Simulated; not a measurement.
**Magnetic state of CuO (Tenorite) from several starts**

Does CuO (Tenorite) prefer parallel or opposed moments?

Calculated with an electronic-structure code; PBE with U = 6 eV on Cu d; plane-wave spin-polarised DFT, collinear, PAW, self-consistent single point; PAW set soft_1.

### 1. Set-up

Symmetry: C2/c, No. 15, monoclinic system. Conventional cell: a = 4.684 Å, b = 3.423 Å, c = 5.129 Å, α = 90.00°, β = 99.54°, γ = 90.00°. Cu has 4 O at 1.95 to 1.96 Å nearest. Nearest to O lie 4 Cu at 1.95 to 1.96 Å. Farther neighbours and most contacts between anions are not listed.

### 2. Order 1, typed as ferro ++

The density is converged from the given moments; the state reached depends on that start.

All moments start parallel, the simplest order.

input.yaml reads:

```yaml
crystal:
  lattice:
    - [2.34185, -1.7113, 0.0]
    - [2.34185, 1.7113, 0.0]
    - [-0.8500274268, 0.0, 5.0578693947]
  atoms:
    - { symbol: Cu, position: [0.0, 0.5, 0.0], spin: 1.0 }
    - { symbol: Cu, position: [0.5, 0.0, 0.5], spin: 1.0 }
    - { symbol: O, position: [0.5816, 0.4184, 0.25] }
    - { symbol: O, position: [0.4184, 0.5816, 0.75] }
magnetization:
  spin_polarized: true
kpoints:
  mp_grid: { grid: [8, 8, 8] }
hamiltonian:
  xc: pbe
  hubbard:
    sites: [{ species: Cu, l: d, u_eff: 6.0 }]
    projectors: ortho-atomic
  pseudopotentials: { kind: paw, paw: { folder: soft_1 } }
scf:
  occupations: { method: fermi_dirac, width: 0.05 }
checkpoint:
  write: ground.run
  compress: false
  write_wavefunctions: false
  write_every: 100000
```

Command:

```
$ dft run input.yaml --threads 4 --pin off --max-ram 8192MiB --backend cpu --events-out ev --progress --plain --runs-dir out
```

Numbers of over 12 decimals in the logs are rounded to 6 here.

Log:

```text
Engine: dft, x86_64-unknown-linux-gnu
Pseudopotentials: kind: paw
Pseudopotential: Cu, paw, valence charge 19, recommended cutoff 420 eV (normal), soft_1/Cu.paw
Pseudopotential: O, paw, valence charge 6, recommended cutoff 420 eV (normal), soft_1/O.paw
Functional definition: PBE
  parameter kappa = 0.804
  parameter beta = 0.066725
  exchange = pbe_x(kappa = kappa, mu = beta*pi^2/3)
  correlation = pbe_c(beta = beta)
Crystal: 4 atoms, lattice volume = 40.540 Å³
Basis set: ecut = 420 eV, 787 PW (Γ)
Bands: 32, of which v1, the nominal top of the filled ones, is band 25 counted from 1 (24 counted from 0)
Symmetry: 4 space group operations
Space group: C2/c (ITA 15), of the structure as read, at distance tolerance 3.4e-5 Å
Magnetic group: BNS 15.85 (UNI 92), of the structure as read, at distance tolerance 3.4e-5 Å
k-points: 150 of 512
Non-local potential: Cu, projectors of the file, l = 0: 3, l = 1: 2, l = 2: 3, l = 3: 1
Non-local potential: O, projectors of the file, l = 0: 2, l = 1: 2, l = 2: 1
PAW form: soft (Blöchl's): semilocal exchange-correlation on the pseudo side does not see the compensation charge
PAW one-centre angular grid: Cu, 590 points (default); XC on 64 Gauss nodes
PAW one-centre angular grid: O, 110 points (default); XC on 64 Gauss nodes
Initial density: superposition of atomic densities (chi_scale 0.1, normalization cell, long waves kept (reshape's long-wave potential 0.00 eV rms))
Starting moments: Σ|m| = 2 μB on 2 of 4 sites
Initial wavefunctions: pseudopotential atomic-orbital guess
Functional: x = pbe(κ = 0.804, μ = 0.219515), c = pbe(β = 0.066725)
SCF iter   1: F=—  HF=-14379.338313 eV  |F-HF|=—  |Δ(HF+E_count)|=         —  Δρ=1.30e-1 (↑7.12e-2 ↓1.30e-1)  dr2=1.97e0  dr2_m=3.36e0  M=0.450 μB ∫|m|=0.493 μB  β_m=0.30  ethr=3.10e-3  ⟨swp⟩=5.2  Hψ=33139  notcnv=0  defer=49
preconditioner: auto → Kerker (q_TF=auto, 2.825 Å⁻¹)  [metal: Δε(μ)=0.009 eV  Ē_g=14.744 eV  σ=0.050 eV  W_gap=0.04  n_scr=20 (ndim 8)  ℏωp=34.0 eV  f_vac=0.000  D(μ)=1.92/eV (n_scr^D=20)]
spin=Collinear: Kerker preconditioning applied to the charge; magnetization (m = ρ↑ − ρ↓) channel mixes plain (no charge-response kernel on spin).
SCF iter   2: F=—  HF=-14379.339987 eV  |F-HF|=—  |Δ(HF+E_count)|=   1.67e-3  Δρ=6.67e-2 (↑6.67e-2 ↓6.36e-2)  dr2=1.37e-1  dr2_m=1.44e0  M=0.553 μB ∫|m|=0.592 μB  β_m=0.30  ethr=3.10e-3  ⟨swp⟩=2.6  Hψ=16404  notcnv=0  defer=497
SCF iter   3: F=—  HF=-14379.596736 eV  |F-HF|=—  |Δ(HF+E_count)|=   2.57e-1  Δρ=4.97e-2 (↑4.97e-2 ↓4.15e-2)  dr2=7.80e-2  dr2_m=6.96e-1  M=0.582 μB ∫|m|=0.616 μB  β_m=0.30  ethr=2.75e-4  ⟨swp⟩=2.0  Hψ=15475  notcnv=0  defer=497
SCF iter   4: F=—  HF=-14379.839116 eV  |F-HF|=—  |Δ(HF+E_count)|=   2.42e-1  Δρ=3.37e-2 (↑3.37e-2 ↓2.47e-2)  dr2=3.12e-2  dr2_m=3.13e-1  M=0.626 μB ∫|m|=0.656 μB  β_m=0.30  ethr=1.56e-4  ⟨swp⟩=2.0  Hψ=16484  notcnv=0  defer=497
SCF iter   5: F=—  HF=-14379.894620 eV  |F-HF|=—  |Δ(HF+E_count)|=   5.55e-2  Δρ=2.46e-2 (↑2.46e-2 ↓1.46e-2)  dr2=3.39e-2  dr2_m=1.41e-1  M=0.663 μB ∫|m|=0.690 μB  β_m=0.30  ethr=6.24e-5  ⟨swp⟩=2.4  Hψ=14545  notcnv=0  defer=497
SCF iter   6: F=—  HF=-14379.919958 eV  |F-HF|=—  |Δ(HF+E_count)|=   2.53e-2  Δρ=1.50e-2 (↑1.50e-2 ↓1.21e-2)  dr2=5.81e-3  dr2_m=6.73e-2  M=0.685 μB ∫|m|=0.711 μB  β_m=0.30  ethr=6.24e-5  ⟨swp⟩=1.9  Hψ=11404  notcnv=0  defer=497
SCF iter   7: F=—  HF=-14379.935633 eV  |F-HF|=—  |Δ(HF+E_count)|=   1.57e-2  Δρ=1.23e-2 (↑6.95e-3 ↓1.23e-2)  dr2=6.67e-3  dr2_m=3.38e-2  M=0.700 μB ∫|m|=0.725 μB  β_m=0.30  ethr=1.16e-5  ⟨swp⟩=2.0  Hψ=15784  notcnv=0  defer=496
SCF iter   8: F=—  HF=-14379.946099 eV  |F-HF|=—  |Δ(HF+E_count)|=   1.05e-2  Δρ=6.23e-3 (↑5.42e-3 ↓6.23e-3)  dr2=4.89e-4  dr2_m=1.24e-2  M=0.741 μB ∫|m|=0.765 μB  β_m=1.00  ethr=1.16e-5  ⟨swp⟩=1.5  Hψ=11667  notcnv=0  defer=496
SCF iter   9: F=—  HF=-14379.952539 eV  |F-HF|=—  |Δ(HF+E_count)|=   6.44e-3  Δρ=2.87e-3 (↑2.87e-3 ↓2.49e-3)  dr2=1.02e-3  dr2_m=2.32e-3  M=0.796 μB ∫|m|=0.824 μB  β_m=1.00  ethr=9.79e-7  ⟨swp⟩=2.0  Hψ=16763  notcnv=0  defer=496
SCF iter  10: F=—  HF=-14379.959721 eV  |F-HF|=—  |Δ(HF+E_count)|=   7.18e-3  Δρ=3.11e-3 (↑2.65e-3 ↓3.11e-3)  dr2=2.76e-3  dr2_m=2.25e-3  M=0.850 μB ∫|m|=0.877 μB  β_m=1.00  ethr=9.79e-7  ⟨swp⟩=2.2  Hψ=15157  notcnv=0  defer=496
[...]
Mixer restart at iter 21: flushing history
spin-set hold released at iteration 21 (site moments' squared step at or under half its running peak, from the soft ceiling on): the magnetisation degrees of freedom join the quasi-Newton model from the next iteration; the mixer history was flushed
SCF iter  22: F=—  HF=-14380.147628 eV  |F-HF|=—  |Δ(HF+E_count)|=   1.53e-1  Δρ=1.42e-2 (↑1.42e-2 ↓1.00e-2)  dr2=2.01e-1  dr2_m=2.03e-3  M=1.986 μB ∫|m|=2.040 μB  β_m=0.39  ethr=9.79e-7  ⟨swp⟩=4.0  Hψ=27272  notcnv=0  defer=517
SCF iter  23: F=—  HF=-14380.124087 eV  |F-HF|=—  |Δ(HF+E_count)|=   2.35e-2  Δρ=7.69e-3 (↑7.69e-3 ↓5.73e-3)  dr2=5.89e-2  dr2_m=1.01e-3  M=1.986 μB ∫|m|=2.046 μB  β_m=0.47  ethr=9.79e-7  ⟨swp⟩=2.8  Hψ=21237  notcnv=0  defer=534
SCF iter  24: F=—  HF=-14380.112429 eV  |F-HF|=—  |Δ(HF+E_count)|=   1.17e-2  Δρ=3.90e-3 (↑2.56e-3 ↓3.90e-3)  dr2=5.26e-3  dr2_m=1.11e-3  M=1.982 μB ∫|m|=2.045 μB  β_m=0.69  ethr=9.79e-7  ⟨swp⟩=3.0  Hψ=19900  notcnv=0  defer=534
SCF iter  25: F=—  HF=-14380.115591 eV  |F-HF|=—  |Δ(HF+E_count)|=   3.16e-3  Δρ=2.94e-3 (↑8.85e-4 ↓2.94e-3)  dr2=1.73e-3  dr2_m=7.55e-4  M=1.976 μB ∫|m|=2.041 μB  β_m=0.85  ethr=9.79e-7  ⟨swp⟩=2.0  Hψ=18471  notcnv=0  defer=534
SCF iter  26: F=—  HF=-14380.116855 eV  |F-HF|=—  |Δ(HF+E_count)|=   1.26e-3  Δρ=5.83e-4 (↑3.18e-4 ↓5.83e-4)  dr2=9.88e-5  dr2_m=5.81e-5  M=1.966 μB ∫|m|=2.033 μB  β_m=0.86  ethr=9.79e-7  ⟨swp⟩=2.0  Hψ=15827  notcnv=0  defer=534
SCF iter  27: F=—  HF=-14380.116940 eV  |F-HF|=—  |Δ(HF+E_count)|=   8.56e-5  Δρ=3.28e-4 (↑6.14e-5 ↓3.28e-4)  dr2=3.21e-5  dr2_m=1.07e-5  M=1.968 μB ∫|m|=2.035 μB  β_m=0.93  ethr=1.98e-7  ⟨swp⟩=2.0  Hψ=13974  notcnv=0  defer=533
SCF iter  28: F=—  HF=-14380.116932 eV  |F-HF|=—  |Δ(HF+E_count)|=   8.43e-6  Δρ=8.00e-5 (↑1.58e-5 ↓8.00e-5)  dr2=2.21e-6  dr2_m=5.38e-7  M=1.968 μB ∫|m|=2.036 μB  β_m=0.97  ethr=6.42e-8  ⟨swp⟩=2.0  Hψ=15893  notcnv=0  defer=533
SCF iter  29: F=—  HF=-14380.116932 eV  |F-HF|=—  |Δ(HF+E_count)|=   3.81e-7  Δρ=1.10e-5 (↑4.82e-6 ↓1.10e-5)  dr2=3.33e-8  dr2_m=1.18e-8  M=1.968 μB ∫|m|=2.036 μB  β_m=0.98  ethr=2.00e-10  ⟨swp⟩=1.8  Hψ=25657  notcnv=0
SCF iter  30: F=-14380.116932 eV  HF=-14380.116932 eV  |F-HF|=5.73e-9  |Δ(HF+E_count)|=   7.92e-8  Δρ=8.49e-6 (↑2.20e-6 ↓8.49e-6)  dr2=2.92e-8  dr2_m=4.38e-9  M=1.968 μB ∫|m|=2.036 μB  ethr=6.67e-11  ⟨swp⟩=2.0  Hψ=18306  notcnv=0
SCF 1 converged in 30 iterations: F = -14380.116932 eV  dr2 = 2.92e-8
  greatest PAW one-centre occupation: 1.000 electrons in one spin orbital (limit 2), on the Cu atom at site 1 (counted from 0), in its partial waves of l = 0
SCF converged after 30 iterations
Magnetization: 1.9682 μB (25.9841 up, 24.0159 down)
Absolute magnetization: 2.0129 μB (∫|ρ↑−ρ↓|, with the PAW one-centre terms)
Spin contamination: 0.0042 ħ² per cell (⟨S²⟩ above its minimum at these occupations)
Per-site moments (μB) at R_I (Å): [(0.628428, 0.804694), (0.628428, 0.804694), (0.323336, 0.804694), (0.323336, 0.804694)]
Free energy (F): -14380.116932 eV
Harris-Foulkes:  -14380.116932 eV  (|F-HF|=5.73e-9)
Internal energy: -14380.113568 eV  (E = F + TS)
E sigma→0 (E₀):  -14380.115250 eV
Entropy (-TS):   -0.003365 eV (-0.841 meV/atom)
Fermi energy:    11.544990 eV
--- Per-component energies (eV) ---
  E_band       = -924.538751
  E_kinetic    = 850.598492
  E_local      = -10556.015524  (includes V_loc(G=0)·N_el)
  E_nonlocal   = 1883.675984
  E_hartree    = 4429.541050
  E_xc         = -278.442185
  E_vxc        = -357.308586  (∫ρ·V_xc dr)
  E_hubbard    = 1.809710  (on-site DFT+U / exact-exchange correction)
  E_vhub       = -52.708885  (the Hubbard potential's part of the band-sum identity)
  E_paw        = -3946.956932  (= ΣΔE_a)
  E_vpaw       = -1551.880853  (= ΣTr[D̂ρ^β])
  E_aug_tail   = 0.003771  (compensation charges beyond the density's cutoff)
  E_ewald      = -6764.327933
  E_smearing   = -0.003365  (= −TS)
  E_closure    = -0.000000  (closes the sum)
  Σ components = -14380.116932   (vs F -14380.116932, Δ=0.00e0)
Occupation matrices written to <dir>
```

It took 10 s on 4 threads of Intel Xeon at 2.60GHz (Ice Lake), shared host; peak memory 0.64 GiB.

The column dr2 measures how far the density is from self-consistency, as an energy; F and HF (Harris–Foulkes) agree once it is small.

Site moment by atom:

```csv
atom,site moment (μB)
Cu1,0.628
Cu2,0.628
O3,0.323
O4,0.323
```

The run ends ferromagnetic, with moments up to 0.628 μB.

### 3. Order 2, typed as antiferro +−

Now an order with opposed moments, at the same cutoff and smearing.

The shells start from the occupation matrices of the lowest run so far, in the hope that the orders share one orbital state.

input.yaml reads:

```yaml
crystal:
  lattice:
    - [2.34185, -1.7113, 0.0]
    - [2.34185, 1.7113, 0.0]
    - [-0.8500274268, 0.0, 5.0578693947]
  atoms:
    - { symbol: Cu, position: [0.0, 0.5, 0.0], spin: 1.0 }
    - { symbol: Cu, position: [0.5, 0.0, 0.5], spin: -1.0 }
    - { symbol: O, position: [0.5816, 0.4184, 0.25] }
    - { symbol: O, position: [0.4184, 0.5816, 0.75] }
magnetization:
  spin_polarized: true
kpoints:
  mp_grid: { grid: [8, 8, 8] }
hamiltonian:
  xc: pbe
  hubbard:
    occupation_matrices:
      a0_more:
        matrix:
          - [0.9969, -0.0009, -0.001, -0.0008, 0.003]
          - [-0.0009, 0.9943, 0.0015, -0.0017, 0.002]
          - [-0.001, 0.0015, 0.9952, 0.0, 0.0033]
          - [-0.0008, -0.0017, 0.0, 0.997, 0.0022]
          - [0.003, 0.002, 0.0033, 0.0022, 0.9891]
      a0_less:
        matrix:
          - [0.9952, 0.0034, -0.0047, 0.0005, 0.0043]
          - [0.0034, 0.6575, 0.2395, -0.1122, -0.0461]
          - [-0.0047, 0.2395, 0.8245, 0.0781, 0.0384]
          - [0.0005, -0.1122, 0.0781, 0.9581, -0.0135]
          - [0.0043, -0.0461, 0.0384, -0.0135, 0.9789]
      a1_more:
        matrix:
          - [0.9969, -0.0009, 0.001, -0.0008, -0.003]
          - [-0.0009, 0.9943, -0.0015, -0.0017, -0.002]
          - [0.001, -0.0015, 0.9952, 0.0, 0.0033]
          - [-0.0008, -0.0017, 0.0, 0.997, -0.0022]
          - [-0.003, -0.002, 0.0033, -0.0022, 0.9891]
      a1_less:
        matrix:
          - [0.9952, 0.0034, 0.0047, 0.0005, -0.0043]
          - [0.0034, 0.6575, -0.2395, -0.1122, 0.0461]
          - [0.0047, -0.2395, 0.8245, -0.0781, 0.0384]
          - [0.0005, -0.1122, -0.0781, 0.9581, 0.0135]
          - [-0.0043, 0.0461, 0.0384, 0.0135, 0.9789]
    sites:
      - { site: 0, l: d, u_eff: 6.0, starting_ns: [{ spin: up, occupation_matrix: a0_more }, { spin: down, occupation_matrix: a0_less }] }
      - { site: 1, l: d, u_eff: 6.0, starting_ns: [{ spin: up, occupation_matrix: a1_less }, { spin: down, occupation_matrix: a1_more }] }
    projectors: ortho-atomic
  pseudopotentials: { kind: paw, paw: { folder: soft_1 } }
scf:
  occupations: { method: fermi_dirac, width: 0.05 }
  lower_state_search: "off"
checkpoint:
  write: ground.run
  compress: false
  write_wavefunctions: false
  write_every: 100000
```

Log:

```text
[...]
Crystal: 4 atoms, lattice volume = 40.540 Å³
Basis set: ecut = 420 eV, 787 PW (Γ)
Bands: 32, of which v1, the nominal top of the filled ones, is band 25 counted from 1 (24 counted from 0)
Symmetry: 2 space group operations
[...]
k-points: 260 of 512
[...]
Starting moments: Σ|m| = 2 μB on 2 of 4 sites
Starting magnetic order: altermagnet, d-wave, bulk spin-momentum locking; spin-degenerate plane through Γ normal to [1 -1 0] of the run's lattice
[...]
iter 1 solved again at ethr=6.63e-4 eV; its pass at ethr=3.10e-3 eV (dr2=3.32e-1 eV) is discarded
SCF iter   1: F=—  HF=-14379.585087 eV  |F-HF|=—  |Δ(HF+E_count)|=         —  Δρ=5.89e-2 (↑5.89e-2 ↓5.89e-2)  dr2=3.32e-1  dr2_m=9.11e-1  M=-0.000 μB ∫|m|=1.386 μB  β_m=0.30  ethr=6.63e-4  ⟨swp⟩=1.9  Hψ=78273  notcnv=0
[...]
spin=Collinear: Resta preconditioning applied to the charge; magnetization (m = ρ↑ − ρ↓) channel mixes plain (no charge-response kernel on spin).
SCF iter   2: F=—  HF=-14379.881961 eV  |F-HF|=—  |Δ(HF+E_count)|=   2.97e-1  Δρ=4.14e-2 (↑4.14e-2 ↓4.14e-2)  dr2=2.59e-1  dr2_m=3.97e-1  M=-0.000 μB ∫|m|=1.455 μB  β_m=0.30  ethr=6.63e-4  ⟨swp⟩=2.0  Hψ=20188  notcnv=0
[...]
SCF iter  10: F=—  HF=-14380.256123 eV  |F-HF|=—  |Δ(HF+E_count)|=   1.44e-3  Δρ=3.34e-4 (↑3.34e-4 ↓3.34e-4)  dr2=3.66e-5  dr2_m=3.02e-5  M=0.000 μB ∫|m|=1.483 μB  β_m=0.30  ethr=3.09e-8  ⟨swp⟩=2.0  Hψ=28784  notcnv=0  defer=850
[...]
spin-set hold released at iteration 10 (site moments contracting): the magnetisation degrees of freedom join the quasi-Newton model from the next iteration; the mixer history was flushed
SCF iter  11: F=—  HF=-14380.256845 eV  |F-HF|=—  |Δ(HF+E_count)|=   7.23e-4  Δρ=2.50e-4 (↑2.50e-4 ↓2.50e-4)  dr2=1.02e-5  dr2_m=2.00e-5  M=0.000 μB ∫|m|=1.483 μB  β_m=0.65  ethr=3.09e-8  ⟨swp⟩=2.0  Hψ=28756  notcnv=0  defer=850
[...]
SCF iter  17: F=-14380.257639 eV  HF=-14380.257639 eV  |F-HF|=2.58e-9  |Δ(HF+E_count)|=   2.53e-8  Δρ=1.36e-6 (↑1.36e-6 ↓1.34e-6)  dr2=5.15e-10  dr2_m=2.15e-10  M=-0.000 μB ∫|m|=1.482 μB  ethr=8.28e-11  ⟨swp⟩=1.0  Hψ=41468  notcnv=0
SCF 1 converged in 17 iterations: F = -14380.257639 eV  dr2 = 5.15e-10
[...]
SCF converged after 17 iterations
an eigenvalue changed by more than its tolerance at an iteration that met the thresholds in force, so the SCF went on 1 time: the last check found none over its tolerance
Magnetization: -0.0000 μB (25.0000 up, 25.0000 down)
Absolute magnetization: 1.4711 μB (∫|ρ↑−ρ↓|, with the PAW one-centre terms)
[...]
Per-site moments (μB) at R_I (Å): [(0.555258, 0.804694), (-0.555258, 0.804694), (3.547018229452443e-8, 0.804694), (3.547018242702394e-8, 0.804694)]
Free energy (F): -14380.257639 eV
[...]
Internal energy: -14380.257539 eV  (E = F + TS)
E sigma→0 (E₀):  -14380.257589 eV
Entropy (-TS):   -0.000100 eV (-0.025 meV/atom)
Fermi energy:    11.596483 eV
[...]
--- Specified on-site occupations, and those of the state reported ---
  electrons in the specified blocks: 18.7734 specified, 18.8242 found
  site 0 (l=d) ↓: largest change of an orbital's occupation 0.0372; electrons 4.4142 specified, 4.4530 found; spectral distance 0.0309
  site 1 (l=d) ↑: largest change of an orbital's occupation 0.0372; electrons 4.4142 specified, 4.4530 found; spectral distance 0.0309
[...]
Occupation matrices written to <dir>
```

It took 12 s on 4 threads; peak memory 0.82 GiB.

Site moment by atom:

```csv
atom,site moment (μB)
Cu1,0.555
Cu2,-0.555
O3,0.000
O4,0.000
```

The run ends antiferromagnetic, with moments up to 0.555 μB, 35.2 meV an atom below the first run in free energy.

### 4. Run 3 (antiferro q=(0,1/2,1/2) +−+−)

Wavevectors q are in fractions of the reciprocal vectors of the first cell as typed.

To compare like with like, the orbital state of the lowest run so far is carried over.

The cell is doubled to 8 atoms to hold this order.

input.yaml reads:

```yaml
crystal:
  lattice:
    - [2.34185, -1.7113, 0.0]
    - [4.6837, 3.4226, 0.0]
    - [1.4918225732, 1.7113, 5.0578693947]
  atoms:
    - { symbol: Cu, position: [0.0, 0.25, 0.0], spin: 1.0 }
    - { symbol: Cu, position: [0.0, 0.75, 0.0], spin: -1.0 }
    - { symbol: Cu, position: [0.5, 0.75, 0.5], spin: 1.0 }
    - { symbol: Cu, position: [0.5, 0.25, 0.5], spin: -1.0 }
    - { symbol: O, position: [0.5816, 0.0842, 0.25] }
    - { symbol: O, position: [0.5816, 0.5842, 0.25] }
    - { symbol: O, position: [0.4184, 0.9158, 0.75] }
    - { symbol: O, position: [0.4184, 0.4158, 0.75] }
magnetization:
  spin_polarized: true
kpoints:
  mp_grid: { grid: [8, 4, 8] }
hamiltonian:
  xc: pbe
  hubbard:
    occupation_matrices:
      a0_more:
        matrix:
          - [0.9957, -0.0006, -0.0015, -0.0009, 0.0033]
          - [-0.0006, 0.9901, 0.0051, -0.0026, 0.0025]
          - [-0.0015, 0.0051, 0.9908, 0.0009, 0.0036]
          - [-0.0009, -0.0026, 0.0009, 0.9949, 0.0024]
          - [0.0033, 0.0025, 0.0036, 0.0024, 0.9875]
      a0_less:
        matrix:
          - [0.9966, 0.0016, -0.0032, -0.0001, 0.0041]
          - [0.0016, 0.6793, 0.231, -0.1023, -0.034]
          - [-0.0032, 0.231, 0.8276, 0.0732, 0.0303]
          - [-0.0001, -0.1023, 0.0732, 0.9649, -0.0091]
          - [0.0041, -0.034, 0.0303, -0.0091, 0.9833]
      a1_more:
        matrix:
          - [0.9957, -0.0006, 0.0015, -0.0009, -0.0033]
          - [-0.0006, 0.9901, -0.0051, -0.0026, -0.0025]
          - [0.0015, -0.0051, 0.9908, -0.0009, 0.0036]
          - [-0.0009, -0.0026, -0.0009, 0.9949, -0.0024]
          - [-0.0033, -0.0025, 0.0036, -0.0024, 0.9875]
      a1_less:
        matrix:
          - [0.9966, 0.0016, 0.0032, -0.0001, -0.0041]
          - [0.0016, 0.6793, -0.231, -0.1023, 0.034]
          - [0.0032, -0.231, 0.8276, -0.0732, 0.0303]
          - [-0.0001, -0.1023, -0.0732, 0.9649, 0.0091]
          - [-0.0041, 0.034, 0.0303, 0.0091, 0.9833]
    sites:
      - { site: 0, l: d, u_eff: 6.0, starting_ns: [{ spin: up, occupation_matrix: a0_more }, { spin: down, occupation_matrix: a0_less }] }
      - { site: 1, l: d, u_eff: 6.0, starting_ns: [{ spin: up, occupation_matrix: a0_less }, { spin: down, occupation_matrix: a0_more }] }
      - { site: 2, l: d, u_eff: 6.0, starting_ns: [{ spin: up, occupation_matrix: a1_more }, { spin: down, occupation_matrix: a1_less }] }
      - { site: 3, l: d, u_eff: 6.0, starting_ns: [{ spin: up, occupation_matrix: a1_less }, { spin: down, occupation_matrix: a1_more }] }
    projectors: ortho-atomic
  pseudopotentials: { kind: paw, paw: { folder: soft_1 } }
scf:
  occupations: { method: fermi_dirac, width: 0.05 }
  lower_state_search: "off"
checkpoint:
  write: ground.run
  compress: false
  write_wavefunctions: false
  write_every: 100000
```

Log:

```text
[...]
Crystal: 8 atoms, lattice volume = 81.080 Å³
Basis set: ecut = 420 eV, 1587 PW (Γ)
Bands: 63, of which v1, the nominal top of the filled ones, is band 50 counted from 1 (49 counted from 0)
Symmetry: 2 space group operations
[...]
k-points: 132 of 256
[...]
Starting moments: Σ|m| = 4 μB on 4 of 8 sites
[...]
Free energy (F): -28760.287463 eV
[...]
Internal energy: -28760.285290 eV  (E = F + TS)
E sigma→0 (E₀):  -28760.286377 eV
Entropy (-TS):   -0.002174 eV (-0.272 meV/atom)
Fermi energy:    11.566058 eV
[...]
--- Specified on-site occupations, and those of the state reported ---
  electrons in the specified blocks: 37.6428 specified, 37.5814 found
[...]
Occupation matrices written to <dir>
[key lines of the parts left out:]
SCF converged after 23 iterations
Magnetization: 0.0000 μB (50.0000 up, 50.0000 down)
```

The job ended after 17 s (4 threads; peak memory 1.2 GiB).

Site moment by atom:

```csv
atom,site moment (μB)
Cu1,0.602
Cu2,-0.602
Cu3,0.602
Cu4,-0.602
O5,0.151
O6,-0.151
O7,-0.151
O8,0.151
```

The run ends antiferromagnetic, with moments up to 0.602 μB, 6.70 meV an atom below the first run in free energy.

[end of part 1 of 3]

[Logs and program files are shortened in this print: banners, set-up blocks, solver, clock and traceback lines can be left out without a mark of their own.]

[Logs are printed without paths, hosts, clocks, repeated set-up lines and the standing remarks that a program may print on its own settings, such as how far it seeks lower states.]

[Hosts, paths, dates, database ids (printed as entryN), source tags and the programs' standing remarks are cut or masked in the printed files.]

[Where a cell is said to come from a database of computed structures, the database is the Materials Project.]
